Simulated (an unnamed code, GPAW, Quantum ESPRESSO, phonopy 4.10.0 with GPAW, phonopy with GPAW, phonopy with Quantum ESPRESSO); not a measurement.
# LaB6 (Pm-3m): zone-centre modes from displaced atoms, part 2 of 2

Wanted: relaxed cell and Γ modes of LaB6 (Pm-3m), from more than one program.

Quantum ESPRESSO 7.5; DFT LDA, scalar-relativistic, plane waves, JTH PAW pseudopotentials (first level; the others are named where they enter).

So far. Step 5 (Force constants by phonopy, Quantum ESPRESSO LDA (own …): The lowest optical mode at Γ lies at 194 cm⁻¹. Step 6 (The level's own cell, GPAW LDA): Little changed from the start: no atom moved by 0.005 Å and no cell edge by 0.1 %.

**7. Displaced cells, GPAW LDA (own cell)**

Level of this step: DFT LDA, scalar-relativistic, plane waves, GPAW PAW setups (GPAW).

The input, forces.py:

```python
import os
import numpy as np
from ase.io import read, write
from gpaw import GPAW, PW, FermiDirac
from glob import glob
from ase.parallel import parprint, world

def calculator(label):
    return GPAW(mode=PW(650), xc='LDA', kpts={'size': (10, 10, 10), 'gamma': True}, occupations=FermiDirac(0.1),
                convergence={'forces': 1e-4, 'density': 1e-7}, maxiter=200, txt=label + '.txt')

forces = []
for name in sorted(glob('POSCAR-*')):
    atoms = read(name, format='vasp')
    atoms.calc = calculator(name.replace('POSCAR', 'disp'))
    forces.append(atoms.get_forces())
    parprint(name, 'energy', round(atoms.get_potential_energy(), 6), 'eV  largest force', round(float(abs(forces[-1]).max()), 5), 'eV/A', flush=True)
if world.rank == 0:
    np.save('forces.npy', np.array(forces))
```

The input, POSCAR:

```
La B 
 1.0000000000000000
     4.0978831999999974    0.0000000000000000    0.0000000000000000
     0.0000000000000000    4.0978831999999974    0.0000000000000000
     0.0000000000000000    0.0000000000000000    4.0978831999999974
 La  B  
   1   6
Direct
  0.0000000000000000  0.0000000000000000  0.0000000000000000
  0.1999291000000000  0.4999999999999999  0.4999999999999999
  0.4999999999999999  0.1999291000000000  0.4999999999999999
  0.8000709000000000  0.4999999999999999  0.4999999999999999
  0.4999999999999999  0.8000709000000000  0.4999999999999999
  0.4999999999999999  0.4999999999999999  0.1999291000000000
  0.4999999999999999  0.4999999999999999  0.8000709000000000
```

The input, displace.py:

```python
import phonopy
from phonopy.interface.calculator import read_crystal_structure, write_supercells_with_displacements

cell, info = read_crystal_structure('POSCAR', interface_mode='vasp')
ph = phonopy.Phonopy(cell, supercell_matrix=[1, 1, 1], primitive_matrix='P')
ph.generate_displacements(distance=0.02)
write_supercells_with_displacements('vasp', ph.supercell, ph.supercells_with_displacements)
ph.save('phonopy_disp.yaml')
print(len(ph.supercells_with_displacements), 'displaced supercells of', len(ph.supercell), 'atoms')
```

Command:

```bash
$ python displace.py
$ mpirun -n 4 gpaw python forces.py
```

Log:

```text
POSCAR-001 energy -54.197888 eV  largest force 0.1229 eV/A
POSCAR-002 energy -54.193698 eV  largest force 0.55619 eV/A
POSCAR-003 energy -54.193928 eV  largest force 0.54817 eV/A
```

Numbers from this step:

| Property | Result |
| --- | --- |
| net force left over, by displaced cell | 0, 0, 0 eV/Å |

The largest force components lie between 0.12 and 0.56 eV/Å. The forces are taken at 650 eV, well under the cutoff of the relaxation, so they carry a larger basis error.

**8. Force constants by phonopy, GPAW LDA (own cell)**

The input, phonons.py:

```python
import numpy as np
import phonopy

ph = phonopy.load('phonopy_disp.yaml', produce_fc=False, is_nac=False)
f = np.load('forces.npy')
ph.forces = f - f.mean(axis=1, keepdims=True)
ph.produce_force_constants()
ph.symmetrize_force_constants()
ph.run_qpoints([[0, 0, 0]])
print('THz', np.round(ph.qpoints.frequencies[0], 3))
ph.set_irreps([0, 0, 0], degeneracy_tolerance=0.05)
ph.show_irreps()
```

Command:

```bash
$ python phonons.py
```

Log:

```text
THz [ 0.     0.     0.     5.809  5.809  5.809 15.929 15.929 15.929 17.261
 17.261 17.261 21.548 21.548 21.548 26.206 26.206 26.206 34.572 34.572
 39.211]

-------------------------------
  Irreducible representations
-------------------------------
q-point: [0. 0. 0.]
Point group: m-3m
Point group at q-point: m-3m

Original rotation matrices:

     1         2         3         4         5         6
 --------  --------  --------  --------  --------  --------
  1  0  0  -1  0  0   0 -1  0   0  1  0  -1  0  0   1  0  0
  0  1  0   0 -1  0   1  0  0  -1  0  0   0 -1  0   0  1  0
  0  0  1   0  0 -1   0  0  1   0  0 -1   0  0  1   0  0 -1

     7         8         9        10        11        12
 --------  --------  --------  --------  --------  --------
  0  1  0   0 -1  0   1  0  0  -1  0  0   0 -1  0   0  1  0
 -1  0  0   1  0  0   0 -1  0   0  1  0  -1  0  0   1  0  0
  0  0  1   0  0 -1   0  0 -1   0  0  1   0  0 -1   0  0  1

    13        14        15        16        17        18
 --------  --------  --------  --------  --------  --------
 -1  0  0   1  0  0   0  1  0   0 -1  0   0  0  1   0  0 -1
  0  1  0   0 -1  0   1  0  0  -1  0  0   1  0  0  -1  0  0
  0  0 -1   0  0  1   0  0 -1   0  0  1   0  1  0   0 -1  0

    19        20        21        22        23        24
 --------  --------  --------  --------  --------  --------
  0  0  1   0  0 -1   0  0  1   0  0 -1   0  0  1   0  0 -1
  0 -1  0   0  1  0  -1  0  0   1  0  0   0  1  0   0 -1  0
  1  0  0  -1  0  0   0 -1  0   0  1  0  -1  0  0   1  0  0

    25        26        27        28        29        30
 --------  --------  --------  --------  --------  --------
  0  0 -1   0  0  1   0  0 -1   0  0  1   0  0 -1   0  0  1
  1  0  0  -1  0  0   0 -1  0   0  1  0  -1  0  0   1  0  0
  0 -1  0   0  1  0  -1  0  0   1  0  0   0  1  0   0 -1  0

    31        32        33        34        35        36
 --------  --------  --------  --------  --------  --------
  0  0 -1   0  0  1   0  1  0   0 -1  0   1  0  0  -1  0  0
[...]
37        38        39        40        41        42
 --------  --------  --------  --------  --------  --------
[...]
43        44        45        46        47        48
 --------  --------  --------  --------  --------  --------
[...]
Transformation matrix:

 1.000  0.000  0.000
 0.000  1.000  0.000
 0.000  0.000  1.000

Rotation matrices after transformation matrix:

     E         i        C4        S4       C4^2       sgh
 --------  --------  --------  --------  --------  --------
[...]
C4        S4       C4^2       sgh       C2        sgd
 --------  --------  --------  --------  --------  --------
[...]
C4^2       sgh       C2        sgd       C3        S6
 --------  --------  --------  --------  --------  --------
[...]
C2        sgd       C3        S6        C4        S4
 --------  --------  --------  --------  --------  --------
[...]
C3        S6        C2        sgd       C3        S6
 --------  --------  --------  --------  --------  --------
[...]
C4        S4        C3        S6        C4        S4
 --------  --------  --------  --------  --------  --------
[...]
0  1  0   0 -1  0   0  0  1   0  0 -1   0  0  1   0  0 -1
  1  0  0  -1  0  0   1  0  0  -1  0  0   0 -1  0   0  1  0

    C3        S6        C2        sgd       C3        S6
 --------  --------  --------  --------  --------  --------
  0 -1  0   0  1  0  -1  0  0   1  0  0   0 -1  0   0  1  0
  0  0  1   0  0 -1   0  0  1   0  0 -1   0  0 -1   0  0  1
 -1  0  0   1  0  0   0  1  0   0 -1  0   1  0  0  -1  0  0

    C2        sgd       C3        S6        C4        S4
 --------  --------  --------  --------  --------  --------
 -1  0  0   1  0  0   0  1  0   0 -1  0   1  0  0  -1  0  0
  0  0 -1   0  0  1   0  0 -1   0  0  1   0  0 -1   0  0  1
  0 -1  0   0  1  0  -1  0  0   1  0  0   0  1  0   0 -1  0

Character table:

  1 (  -0.000): T1u
    ( 3,   0.0) ( 3, 180.0) ( 1,   0.0) ( 1, 180.0) ( 1, 180.0) ( 1,   0.0)
    ( 1,   0.0) ( 1, 180.0) ( 1, 180.0) ( 1,   0.0) ( 1, 180.0) ( 1,   0.0)
    ( 1, 180.0) ( 1,   0.0) ( 1, 180.0) ( 1,   0.0) ( 0,   0.0) ( 0,   0.0)
    ( 1, 180.0) ( 1,   0.0) ( 0,   0.0) ( 0,   0.0) ( 1,   0.0) ( 1, 180.0)
    ( 0,   0.0) ( 0,   0.0) ( 1, 180.0) ( 1,   0.0) ( 0,   0.0) ( 0,   0.0)
    ( 1,   0.0) ( 1, 180.0) ( 0,   0.0) ( 0,   0.0) ( 1,   0.0) ( 1, 180.0)
    ( 0,   0.0) ( 0,   0.0) ( 1, 180.0) ( 1,   0.0) ( 0,   0.0) ( 0,   0.0)
    ( 1, 180.0) ( 1,   0.0) ( 0,   0.0) ( 0,   0.0) ( 1,   0.0) ( 1, 180.0)

  4 (   5.809): T1u
    ( 3,   0.0) ( 3, 180.0) ( 1,   0.0) ( 1, 180.0) ( 1, 180.0) ( 1,   0.0)
    ( 1,   0.0) ( 1, 180.0) ( 1, 180.0) ( 1,   0.0) ( 1, 180.0) ( 1,   0.0)
    ( 1, 180.0) ( 1,   0.0) ( 1, 180.0) ( 1,   0.0) ( 0,   0.0) ( 0,   0.0)
    ( 1, 180.0) ( 1,   0.0) ( 0,   0.0) ( 0,   0.0) ( 1,   0.0) ( 1, 180.0)
    ( 0,   0.0) ( 0,   0.0) ( 1, 180.0) ( 1,   0.0) ( 0,   0.0) ( 0,   0.0)
    ( 1,   0.0) ( 1, 180.0) ( 0,   0.0) ( 0,   0.0) ( 1,   0.0) ( 1, 180.0)
    ( 0,   0.0) ( 0,   0.0) ( 1, 180.0) ( 1,   0.0) ( 0,   0.0) ( 0,   0.0)
    ( 1, 180.0) ( 1,   0.0) ( 0,   0.0) ( 0,   0.0) ( 1,   0.0) ( 1, 180.0)

  7 (  15.929): T2u
[...]
10 (  17.261): T1g
[...]
13 (  21.548): T2g
[...]
16 (  26.206): T1u
[...]
19 (  34.572): Eg
[...]
21 (  39.211): A1g
    ( 1,   0.0) ( 1,   0.0) ( 1,   0.0) ( 1,   0.0) ( 1,   0.0) ( 1,   0.0)
    ( 1,   0.0) ( 1,   0.0) ( 1,   0.0) ( 1,   0.0) ( 1,   0.0) ( 1,   0.0)
    ( 1,   0.0) ( 1,   0.0) ( 1,   0.0) ( 1,   0.0) ( 1,   0.0) ( 1,   0.0)
    ( 1,   0.0) ( 1,   0.0) ( 1,   0.0) ( 1,   0.0) ( 1,   0.0) ( 1,   0.0)
    ( 1,   0.0) ( 1,   0.0) ( 1,   0.0) ( 1,   0.0) ( 1,   0.0) ( 1,   0.0)
    ( 1,   0.0) ( 1,   0.0) ( 1,   0.0) ( 1,   0.0) ( 1,   0.0) ( 1,   0.0)
    ( 1,   0.0) ( 1,   0.0) ( 1,   0.0) ( 1,   0.0) ( 1,   0.0) ( 1,   0.0)
    ( 1,   0.0) ( 1,   0.0) ( 1,   0.0) ( 1,   0.0) ( 1,   0.0) ( 1,   0.0)
```

Worked out from the results:

```
lowest optical zone-centre mode : 193.8 cm⁻¹
```

No LO-TO term; unit eigenvectors of the mass-weighted matrix. The modes at Γ (shares of kinetic energy by element, %):

```csv
mode,frequency (cm⁻¹),symmetry,La %,B %
1,0.0,T1u,68,32
2,0.0,T1u,68,32
3,0.0,T1u,68,32
4,193.8,T1u,32,68
5,193.8,T1u,32,68
6,193.8,T1u,32,68
7,531.4,T2u,0,100
8,531.4,T2u,0,100
9,531.4,T2u,0,100
10,575.8,T1g,0,100
11,575.8,T1g,0,100
12,575.8,T1g,0,100
13,718.8,T2g,0,100
14,718.8,T2g,0,100
15,718.8,T2g,0,100
16,874.1,T1u,0,100
17,874.1,T1u,0,100
18,874.1,T1u,0,100
19,1153.2,Eg,0,100
20,1153.2,Eg,0,100
21,1307.9,A1g,0,100
```

The highest optical mode goes from 1307.7 cm⁻¹ in the first level to 1307.9 cm⁻¹, in a cell 0.1 % smaller.

**9. Side by side: Quantum ESPRESSO LDA JTH PAW 40 (own cell) and GPAW LDA 650 (own cell)**

Modes are matched by rank at each shared wavevector, so modes of unlike symmetry can be paired where their order differs.

Numbers from this step:

```yaml
root_mean_square_difference: 0.64 cm⁻¹
largest_difference: 0.89 cm⁻¹
```

The 12 of 18 modes that differ most. Frequencies side by side:

```csv
q (reciprocal lattice),mode,Quantum ESPRESSO LDA JTH PAW 40 (own cell) (cm⁻¹),GPAW LDA 650 (own cell) (cm⁻¹)
0 0 0,4,194.5,193.8
0 0 0,5,194.5,193.8
0 0 0,6,194.5,193.8
0 0 0,7,530.5,531.4
0 0 0,8,530.5,531.4
0 0 0,9,530.5,531.4
0 0 0,10,576.4,575.8
0 0 0,11,576.4,575.8
0 0 0,12,576.4,575.8
0 0 0,16,873.3,874.1
0 0 0,17,873.3,874.1
0 0 0,18,873.3,874.1
```

The largest difference on the solved modes is 0.89 cm⁻¹, 0.068 % of the first level's highest frequency.

**10. The ladder**

Results are set side by side.

Optical modes at the zone centre, no LO-TO term. Levels:

```csv
level,volume (Å³/atom),highest (cm⁻¹),median (cm⁻¹),lowest optical (cm⁻¹),imaginary modes
Quantum ESPRESSO LDA JTH PAW 40 (own cell),9.84,1308,647.5,194.5,0
GPAW LDA 650 (own cell),9.831,1308,647.3,193.8,0
```

The highest mode spans 1307.7 to 1307.9 cm⁻¹ over the rows.

**11. Results**

```yaml
space_group_after_relaxation: Pm-3m
highest_and_lowest_optical_mode_quantum_espresso_lda_jth_paw_40_own_cell: 1308 and 194 cm⁻¹
highest_and_lowest_optical_mode_gpaw_lda_650_own_cell: 1308 and 194 cm⁻¹
highest_optical_zone_centre_mode_no_lo_to_term_first_level: 1308 cm⁻¹
```

In words: With Quantum ESPRESSO LDA the optical modes of LaB6 at the zone centre run from 194 to 1308 cm⁻¹, so it is stable at Γ. Each in its own relaxed cell, GPAW LDA 650 misses Quantum ESPRESSO LDA JTH PAW 40 by 0.049 % of its highest frequency (root mean square). The levels ran on unlike k meshes (10×10×10 and 8×8×8), which enters the differences in a metal. Where modes are paired by rank, a crossing of modes can hide larger changes than these shares show. No row of the table has an imaginary mode at the zone centre; other wavevectors were not solved. These are harmonic frequencies at zero temperature: anharmonic shifts and linewidths and thermal expansion are left out. Spin-orbit coupling is left out, which can matter for the heavy elements here. In a metal the frequencies hang on the k mesh and the smearing, most of all near Kohn anomalies. The runs are without spin polarisation, although the cell has an odd electron count or an open d or f shell, so a magnetic state was not tested. The unnamed code's run uses PAW files made for PBE under another functional. The electrons are smeared by 0.1 eV in the forces, which acts like an electron temperature; in a metal or semimetal, modes can move by several per cent with it and with the k mesh.

[Host names and launcher messages were left out of these logs when they were recorded.]

[Logs are printed without paths, hosts, clocks, repeated set-up lines and the standing remarks that a program may print on its own settings, such as how far it seeks lower states.]

[Hosts, paths, dates, database ids (printed as entryN), source tags and the programs' standing remarks are cut or masked in the printed files.]
